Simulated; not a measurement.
# Hyperfine shifts in FeF3 from spin-polarised DFT

Aim: the shifts that the unpaired electrons of Fe give to the NMR lines of 19F in FeF3 at 340 K.

Program: an electronic-structure code. Level of theory: DFT, PBEsol+U, plane-wave PAW, default files (PAW set soft_2), collinear spin, scalar-relativistic. Results are calculated unless marked as measured.

## 1. Set-up

The structure is cubic, space group Fd-3m (No. 227). Conventional cell: a = 10.325 Å, b = 10.325 Å, c = 10.325 Å, α = 90.00°, β = 90.00°, γ = 90.00°. Nearest to Fe lie 6 F at 1.94 Å. F has 2 Fe at 1.94 Å nearest. Farther neighbours and most contacts between anions are not listed.

Coordinates:

```cif
data_structure
_symmetry_space_group_name_H-M 'P 1'
_symmetry_Int_Tables_number 1
_cell_length_a 7.3009
_cell_length_b 7.3009
_cell_length_c 7.3009
_cell_angle_alpha 60.000
_cell_angle_beta 60.000
_cell_angle_gamma 60.000
_cell_volume 275.18
loop_
_atom_site_label
_atom_site_type_symbol
_atom_site_fract_x
_atom_site_fract_y
_atom_site_fract_z
_atom_site_occupancy
Fe1 Fe 0.12500 0.62500 0.12500 1
Fe2 Fe 0.12500 0.12500 0.62500 1
Fe3 Fe 0.62500 0.12500 0.12500 1
Fe4 Fe 0.12500 0.12500 0.12500 1
F5 F 0.06184 0.06184 0.43816 1
F6 F 0.81184 0.18816 0.18816 1
F7 F 0.43816 0.43816 0.06184 1
F8 F 0.18816 0.81184 0.81184 1
F9 F 0.81184 0.81184 0.18816 1
F10 F 0.06184 0.43816 0.06184 1
F11 F 0.18816 0.18816 0.81184 1
F12 F 0.43816 0.06184 0.43816 1
F13 F 0.81184 0.18816 0.81184 1
F14 F 0.43816 0.06184 0.06184 1
F15 F 0.18816 0.81184 0.18816 1
F16 F 0.06184 0.43816 0.43816 1
```

The cell is an entry of the Crystallography Open Database; it need not be the form that is stable at ambient conditions. The atoms were relaxed beforehand at this level of theory at fixed cell, with all moments parallel.

## 2. Saturated spin state

The hyperfine field is read from the state with all Fe moments parallel, which stands for the saturated paramagnet. A Hubbard U holds the open shell closer to the ion than the plain functional does, which changes how much spin reaches the ligands.

input.yaml reads:

```yaml
crystal:
  lattice:
    - [0.0, 5.1625, 5.1625]
    - [5.1625, 0.0, 5.1625]
    - [5.1625, 5.1625, 0.0]
  atoms:
    - { symbol: Fe, position: [0.125, 0.625, 0.125], spin: 5.0 }
    - { symbol: Fe, position: [0.125, 0.125, 0.625], spin: 5.0 }
    - { symbol: Fe, position: [0.625, 0.125, 0.125], spin: 5.0 }
    - { symbol: Fe, position: [0.125, 0.125, 0.125], spin: 5.0 }
    - { symbol: F, position: [0.0618441131, 0.0618441131, 0.4381558869] }
    - { symbol: F, position: [0.8118441131, 0.1881558869, 0.1881558869] }
    - { symbol: F, position: [0.4381558869, 0.4381558869, 0.0618441131] }
    - { symbol: F, position: [0.1881558869, 0.8118441131, 0.8118441131] }
    - { symbol: F, position: [0.8118441131, 0.8118441131, 0.1881558869] }
    - { symbol: F, position: [0.0618441131, 0.4381558869, 0.0618441131] }
    - { symbol: F, position: [0.1881558869, 0.1881558869, 0.8118441131] }
    - { symbol: F, position: [0.4381558869, 0.0618441131, 0.4381558869] }
    - { symbol: F, position: [0.8118441131, 0.1881558869, 0.8118441131] }
    - { symbol: F, position: [0.4381558869, 0.0618441131, 0.0618441131] }
    - { symbol: F, position: [0.1881558869, 0.8118441131, 0.1881558869] }
    - { symbol: F, position: [0.0618441131, 0.4381558869, 0.4381558869] }
magnetization:
  spin_polarized: true
kpoints:
  mp_grid: { grid: [4, 4, 4] }
scf:
  lower_state_search: "off"
  occupations: { method: fermi_dirac, width: 0.02 }
hamiltonian:
  xc: pbesol
  hubbard: [{ species: Fe, l: d, u_eff: 4 }]
output:
  efg: { contact_densities: true }
  forces: false
  write_density: true
  write_potential: true
  elf: true
  volumetric_format: npy
```

On the command line:

```
$ dft run input.yaml --threads 4 --pin off --max-ram 8192MiB --backend cpu --events-out ev --progress --plain --runs-dir out
```

Numbers of over 12 decimals in the logs are rounded to 6 here.

The log of the run:

```text
[a pick of lines, long numbers rounded; other set-up, energy and force rows are left out]
Functional definition: PBEsol
Crystal: 16 atoms, lattice volume = 275.176 Å³
Basis set: ecut = 420 eV, 5329 PW (Γ)
Symmetry: 48 space group operations
Magnetic group: BNS 227.128 (UNI 1630), of the structure as read, at distance tolerance 6.5e-5 Å
k-points: 8 of 64
Functional: x = pbesol(κ = 0.804, μ = 0.123457), c = pbesol(β = 0.046)
SCF iter   1: F=—  HF=-27429.333587 eV  |F-HF|=—  |Δ(HF+E_count)|=         —  Δρ=4.19e-1 (↑1.11e-1 ↓4.19e-1)  dr2=6.44e2  dr2_m=8.41e1  M=6.223 μB ∫|m|=6.275 μB  β_m=0.30  ethr=3.10e-3  ⟨swp⟩=6.1  Hψ=6414  notcnv=0  defer=39
preconditioner: auto → none  [metal: Δε(μ)=0.011 eV  Ē_g=15.283 eV  σ=0.020 eV  W_gap=0.14  n_scr=64 (ndim 8)  ℏωp=24.1 eV  f_vac=0.365  D(μ)=61.31/eV (n_scr^D=1242)  sad-step TF]
SCF iter   2: F=—  HF=-27405.461203 eV  |F-HF|=—  |Δ(HF+E_count)|=    2.39e1  Δρ=1.26e-1 (↑7.45e-2 ↓1.26e-1)  dr2=5.32e1  dr2_m=6.02e0  M=20.000 μB ∫|m|=20.008 μB  β_m=1.00  ethr=3.10e-3  ⟨swp⟩=4.0  Hψ=4518  notcnv=0  defer=204
preconditioner: auto → Resta (q_TF=auto, 2.460 Å⁻¹)  ε∞=3.0  [insulator: Δε(μ)=2.142 eV  Ē_g=16.919 eV  σ=0.020 eV  W_gap=1.00  n_scr=64 (ndim 8)  ℏωp=24.1 eV  f_vac=0.346  D(μ)=0.00/eV (n_scr^D=0)  ε∞_Penn≈3.0]
SCF iter   3: F=—  HF=-27394.176352 eV  |F-HF|=—  |Δ(HF+E_count)|=    1.13e1  Δρ=5.38e-2 (↑4.87e-2 ↓5.38e-2)  dr2=1.81e1  dr2_m=7.62e-2  M=20.000 μB ∫|m|=20.015 μB  β_m=1.00  ethr=3.10e-3  ⟨swp⟩=3.6  Hψ=3483  notcnv=0  defer=217
SCF iter   4: F=—  HF=-27392.753388 eV  |F-HF|=—  |Δ(HF+E_count)|=    1.42e0  Δρ=1.37e-2 (↑1.16e-2 ↓1.37e-2)  dr2=4.88e-1  dr2_m=1.38e-1  M=20.000 μB ∫|m|=20.013 μB  β_m=0.30  ethr=3.10e-3  ⟨swp⟩=3.1  Hψ=3442  notcnv=0  defer=221
SCF iter   5: F=—  HF=-27394.026388 eV  |F-HF|=—  |Δ(HF+E_count)|=    1.27e0  Δρ=1.01e-2 (↑8.51e-3 ↓1.01e-2)  dr2=3.08e-1  dr2_m=7.54e-2  M=20.000 μB ∫|m|=20.016 μB  β_m=0.65  ethr=3.30e-4  ⟨swp⟩=2.1  Hψ=2232  notcnv=0  defer=221
SCF iter   6: F=—  HF=-27395.326930 eV  |F-HF|=—  |Δ(HF+E_count)|=    1.30e0  Δρ=2.74e-3 (↑2.21e-3 ↓2.74e-3)  dr2=3.78e-2  dr2_m=2.40e-3  M=20.000 μB ∫|m|=20.030 μB  β_m=0.66  ethr=2.08e-4  ⟨swp⟩=2.9  Hψ=2953  notcnv=0  defer=221
SCF iter   7: F=—  HF=-27395.329328 eV  |F-HF|=—  |Δ(HF+E_count)|=   2.40e-3  Δρ=1.70e-3 (↑8.89e-4 ↓1.70e-3)  dr2=1.42e-2  dr2_m=1.08e-3  M=20.000 μB ∫|m|=20.033 μB  β_m=0.60  ethr=2.56e-5  ⟨swp⟩=3.0  Hψ=3092  notcnv=0  defer=218
SCF iter   8: F=—  HF=-27395.328243 eV  |F-HF|=—  |Δ(HF+E_count)|=   1.09e-3  Δρ=4.26e-4 (↑4.06e-4 ↓4.26e-4)  dr2=1.99e-3  dr2_m=1.28e-4  M=20.000 μB ∫|m|=20.033 μB  β_m=0.80  ethr=9.56e-6  ⟨swp⟩=2.4  Hψ=2301  notcnv=0  defer=218
SCF iter   9: F=—  HF=-27395.328574 eV  |F-HF|=—  |Δ(HF+E_count)|=   3.31e-4  Δρ=2.11e-4 (↑1.29e-4 ↓2.11e-4)  dr2=3.52e-4  dr2_m=9.94e-6  M=20.000 μB ∫|m|=20.034 μB  β_m=0.79  ethr=1.34e-6  ⟨swp⟩=2.0  Hψ=2132  notcnv=0  defer=218
SCF iter  10: F=—  HF=-27395.328462 eV  |F-HF|=—  |Δ(HF+E_count)|=   1.12e-4  Δρ=5.16e-5 (↑3.89e-5 ↓5.16e-5)  dr2=3.69e-5  dr2_m=1.68e-6  M=20.000 μB ∫|m|=20.034 μB  β_m=0.82  ethr=2.38e-7  ⟨swp⟩=2.3  Hψ=2437  notcnv=0  defer=218
SCF iter  11: F=—  HF=-27395.328155 eV  |F-HF|=—  |Δ(HF+E_count)|=   3.07e-4  Δρ=3.70e-5 (↑1.53e-5 ↓3.70e-5)  dr2=4.93e-6  dr2_m=8.21e-7  M=20.000 μB ∫|m|=20.034 μB  β_m=0.91  ethr=2.50e-8  ⟨swp⟩=2.0  Hψ=2148  notcnv=0  defer=218
iter 12 met the thresholds in force, and the SCF goes on: an eigenvalue changes by 0.10 meV, over its tolerance of 0.06 meV (output.eigenvalues, Limitations)
SCF iter  12: F=-27395.328154 eV  HF=-27395.328154 eV  |F-HF|=5.66e-8  |Δ(HF+E_count)|=   8.55e-7  Δρ=2.52e-6 (↑2.14e-6 ↓2.52e-6)  dr2=3.35e-8  dr2_m=7.65e-9  M=20.000 μB ∫|m|=20.034 μB  β_m=0.95  ethr=6.76e-11  ⟨swp⟩=11.1  Hψ=7920  notcnv=0
iter 13 met the thresholds in force, and the SCF goes on: an eigenvalue changes by 0.11 meV, over its tolerance of 0.06 meV (output.eigenvalues, Limitations)
SCF iter  13: F=-27395.328154 eV  HF=-27395.328154 eV  |F-HF|=4.27e-9  |Δ(HF+E_count)|=   5.71e-8  Δρ=1.02e-6 (↑6.03e-7 ↓1.02e-6)  dr2=5.74e-9  dr2_m=2.54e-10  M=20.000 μB ∫|m|=20.034 μB  β_m=1.00  ethr=2.26e-11  ⟨swp⟩=2.6  Hψ=4861  notcnv=0
SCF iter  14: F=-27395.328154 eV  HF=-27395.328154 eV  |F-HF|=3.18e-8  |Δ(HF+E_count)|=   1.47e-8  Δρ=2.52e-6 (↑1.38e-6 ↓2.52e-6)  dr2=3.20e-8  dr2_m=1.01e-9  M=20.000 μB ∫|m|=20.034 μB  ethr=3.88e-12  ⟨swp⟩=2.0  Hψ=4929  notcnv=0
SCF 1 converged in 14 iterations: F = -27395.328154 eV  dr2 = 3.20e-8
SCF converged after 14 iterations
an eigenvalue changed by more than its tolerance at an iteration that met the thresholds in force, so the SCF went on 2 times, its first undamped step at iteration 13: the last check found none over its tolerance
Magnetization: 20.0000 μB (84.0000 up, 64.0000 down)
Absolute magnetization: 20.0339 μB (∫|ρ↑−ρ↓|, with the PAW one-centre terms)
Per-site moments (μB) at R_I (Å): [(4.045376, 0.799510), (4.045376, 0.799510), (4.045376, 0.799510), (4.045376, 0.799510), (0.175564, 0.799510), (0.175564, 0.799510), (0.175564, 0.799510), (0.175564, 0.799510), (0.175564, 0.799510), (0.175564, 0.799510), (0.175564, 0.799510), (0.175564, 0.799510), (0.175564, 0.799510), (0.175564, 0.799510), (0.175564, 0.799510), (0.175564, 0.799510)]
Free energy (F): -27395.328154 eV
Fermi energy:    1.076403 eV
--- PAW observables at the nuclei: V_zz in 10²¹ V/m², potentials from the cell's mean, atoms counted from 1 ---
  atom   1  Fe V_zz =    -0.812835   η = 0.0000   by run symmetry: allowed
            electrostatic potential = -3192.401485 V   contact ρ = 100341.982469 e/Å³   contact ρ_s (e/Å³): all electrons -4.383002, valence +6.754688
  atom   2  Fe V_zz =    -0.812835   η = 0.0000   by run symmetry: allowed
            electrostatic potential = -3192.401485 V   contact ρ = 100341.982469 e/Å³   contact ρ_s (e/Å³): all electrons -4.383002, valence +6.754688
  atom   3  Fe V_zz =    -0.812835   η = 0.0000   by run symmetry: allowed
            electrostatic potential = -3192.401485 V   contact ρ = 100341.982469 e/Å³   contact ρ_s (e/Å³): all electrons -4.383002, valence +6.754688
  atom   4  Fe V_zz =    -0.812835   η = 0.0000   by run symmetry: allowed
            electrostatic potential = -3192.401485 V   contact ρ = 100341.982469 e/Å³   contact ρ_s (e/Å³): all electrons -4.383002, valence +6.754688
  atom   5  F  V_zz =   +10.248936   η = 0.3050   by run symmetry: allowed
            electrostatic potential = -732.038239 V   contact ρ = 3109.470865 e/Å³   contact ρ_s (e/Å³): all electrons +1.055783, valence +1.454528
  atom   6  F  V_zz =   +10.248936   η = 0.3050   by run symmetry: allowed
            electrostatic potential = -732.038239 V   contact ρ = 3109.470865 e/Å³   contact ρ_s (e/Å³): all electrons +1.055783, valence +1.454528
  atom   7  F  V_zz =   +10.248936   η = 0.3050   by run symmetry: allowed
            electrostatic potential = -732.038239 V   contact ρ = 3109.470865 e/Å³   contact ρ_s (e/Å³): all electrons +1.055783, valence +1.454528
  atom   8  F  V_zz =   +10.248936   η = 0.3050   by run symmetry: allowed
            electrostatic potential = -732.038239 V   contact ρ = 3109.470865 e/Å³   contact ρ_s (e/Å³): all electrons +1.055783, valence +1.454528
  atom   9  F  V_zz =   +10.248936   η = 0.3050   by run symmetry: allowed
            electrostatic potential = -732.038239 V   contact ρ = 3109.470865 e/Å³   contact ρ_s (e/Å³): all electrons +1.055783, valence +1.454528
  atom  10  F  V_zz =   +10.248936   η = 0.3050   by run symmetry: allowed
            electrostatic potential = -732.038239 V   contact ρ = 3109.470865 e/Å³   contact ρ_s (e/Å³): all electrons +1.055783, valence +1.454528
  atom  11  F  V_zz =   +10.248936   η = 0.3050   by run symmetry: allowed
            electrostatic potential = -732.038239 V   contact ρ = 3109.470865 e/Å³   contact ρ_s (e/Å³): all electrons +1.055783, valence +1.454528
  atom  12  F  V_zz =   +10.248936   η = 0.3050   by run symmetry: allowed
            electrostatic potential = -732.038239 V   contact ρ = 3109.470865 e/Å³   contact ρ_s (e/Å³): all electrons +1.055783, valence +1.454528
  atom  13  F  V_zz =   +10.248936   η = 0.3050   by run symmetry: allowed
            electrostatic potential = -732.038239 V   contact ρ = 3109.470865 e/Å³   contact ρ_s (e/Å³): all electrons +1.055783, valence +1.454528
  atom  14  F  V_zz =   +10.248936   η = 0.3050   by run symmetry: allowed
            electrostatic potential = -732.038239 V   contact ρ = 3109.470865 e/Å³   contact ρ_s (e/Å³): all electrons +1.055783, valence +1.454528
  atom  15  F  V_zz =   +10.248936   η = 0.3050   by run symmetry: allowed
            electrostatic potential = -732.038239 V   contact ρ = 3109.470865 e/Å³   contact ρ_s (e/Å³): all electrons +1.055783, valence +1.454528
  atom  16  F  V_zz =   +10.248936   η = 0.3050   by run symmetry: allowed
            electrostatic potential = -732.038239 V   contact ρ = 3109.470865 e/Å³   contact ρ_s (e/Å³): all electrons +1.055783, valence +1.454528
--- Band table (eV; the first three rows and the last of 16) ---
  k-point 0 ↑: bands = ["-90.9462", "-90.9461", "-90.9461", "-90.9461", "-57.0267", "-57.0267", "-57.0262", "-57.0262", "-57.0262", "-57.0239", "-57.0239", "-57.0239", "-57.0055", "-57.0007", "-57.0007", "-57.0007", "-22.1337", "-21.6915", "-21.6915", "-21.6915", "-21.4664", "-21.4664", "-21.4439", "-21.4046", "-21.4046", "-21.4046", "-21.3903", "-21.3903", "-8.0708", "-8.0708", "-8.0708", "-7.5638", "-7.5638", "-7.5 [...]
  k-point 1 ↑: bands = ["-90.9462", "-90.9461", "-90.9461", "-90.9461", "-57.0266", "-57.0266", "-57.0261", "-57.0260", "-57.0260", "-57.0242", "-57.0242", "-57.0239", "-57.0050", "-57.0013", "-57.0008", "-57.0008", "-22.0877", "-21.7278", "-21.6834", "-21.6834", "-21.4617", "-21.4617", "-21.4491", "-21.4161", "-21.4153", "-21.4153", "-21.3951", "-21.3951", "-8.0710", "-7.9391", "-7.9391", "-7.4980", "-7.4980", "-7.3 [...]
  k-point 2 ↑: bands = ["-90.9462", "-90.9461", "-90.9461", "-90.9461", "-57.0265", "-57.0265", "-57.0261", "-57.0254", "-57.0254", "-57.0249", "-57.0249", "-57.0239", "-57.0043", "-57.0021", "-57.0008", "-57.0008", "-22.0252", "-21.7829", "-21.6749", "-21.6749", "-21.4563", "-21.4481", "-21.4481", "-21.4387", "-21.4387", "-21.4233", "-21.3966", "-21.3966", "-8.0711", "-7.8187", "-7.8187", "-7.2303", "-7.2303", "-7.1 [...]
  k-point 7 ↓: bands = ["-85.7457", "-85.7457", "-85.7456", "-85.7456", "-51.9384", "-51.9384", "-51.9378", "-51.9378", "-51.9363", "-51.9363", "-51.9355", "-51.9355", "-51.9328", "-51.9328", "-51.9296", "-51.9296", "-21.5467", "-21.5467", "-21.2769", "-21.2769", "-21.0392", "-21.0392", "-21.0163", "-21.0163", "-20.9744", "-20.9744", "-20.9575", "-20.9575", "-5.4115", "-5.4115", "-4.5486", "-4.5486", "-4.4087", "-4.4 [...]
Occupation matrices written to <dir>
```

Run time: 17 s. Hardware: 4 threads of Arm Neoverse V2, shared host; peak memory 1.2 GiB; 58 s of CPU time.

The cell holds 20.00 μB on 4 Fe, so S = 2.50. The contact field is B = (2μ₀/3) μB ρ_s, 7.769 T for 1 e/Å³, and A_iso = γB/(2πS) sums over all ions. The valence part leaves out the polarisation of the shells that the files keep in the core (H has none; for Li and Na most or all inner electrons count as valence):

| site | atom | atoms in cell | links to Fe | field (T) | valence part (T) | A_iso (MHz) |
| --- | --- | --- | --- | --- | --- | --- |
| F | 5 | 12 | bonded to 2 Fe at 1.94 Å | 8.20 | 11.3 | 131 |

Spin density in the ac plane at fractional y = 0.062, with atoms of F within 0.2 Å of it.

Values in e/Å³, 11 rows by 16 columns, each cell a mean:
```
0.0 0.0 0.0 0.0 0.0 0.0 0.0 0.0 0.0 0.0 0.0 0.0 0.0 0.0 0.0 0.0
0.0 0.0 0.0 0.0 0.0 0.0 0.0 0.0 0.0 0.0 0.0 0.0 0.0 0.0 0.0 0.0
0.1 0.4 0.3 0.1 0.0 0.0 0.0 0.0 0.0 0.0 0.0 0.0 0.0 0.0 0.0 0.0
0.2 1.5 2.9 1.1 0.1 0.0 0.0 0.0 0.0 0.0 0.0 0.0 0.0 0.0 0.0 0.0
0.0 0.3 1.4 1.2 0.2 0.0 0.0 0.0 0.0 0.0 0.0 0.0 0.0 0.0 0.0 0.0
0.2 0.2 0.1 0.1 0.0 0.0 0.2 0.2 0.0 0.0 0.0 0.0 0.0 0.0 0.0 0.0
0.1 0.3 0.1 0.0 0.0 0.0 0.1 0.3 0.1 0.0 0.0 0.0 0.0 0.0 0.0 0.0
0.1 0.1 0.0 0.0 0.0 0.0 0.0 0.0 0.0 0.1 0.1 0.0 0.0 0.0 0.0 0.0
0.2 1.1 1.4 0.3 0.0 0.0 0.0 0.0 0.2 1.1 1.4 0.4 0.0 0.0 0.0 0.0
0.1 1.0 2.9 1.6 0.2 0.0 0.2 0.1 0.1 1.0 2.9 1.6 0.2 0.0 0.0 0.0
0.0 0.1 0.3 0.4 0.2 0.0 0.2 0.3 0.1 0.1 0.3 0.4 0.2 0.0 0.0 0.0
```
Columns run along a (7.3 Å), rows up along c (7.3 Å). Atoms in or near the plane, at fractional coordinates: F at (0.06, 0.44), F at (0.44, 0.44), F at (0.44, 0.06).

[end of part 1 of 2]

[Logs are printed without paths, hosts, clocks, repeated set-up lines and the standing remarks that a program may print on its own settings, such as how far it seeks lower states.]

[Hosts, paths, dates, database ids (printed as entryN), source tags and the programs' standing remarks are cut or masked in the printed files.]
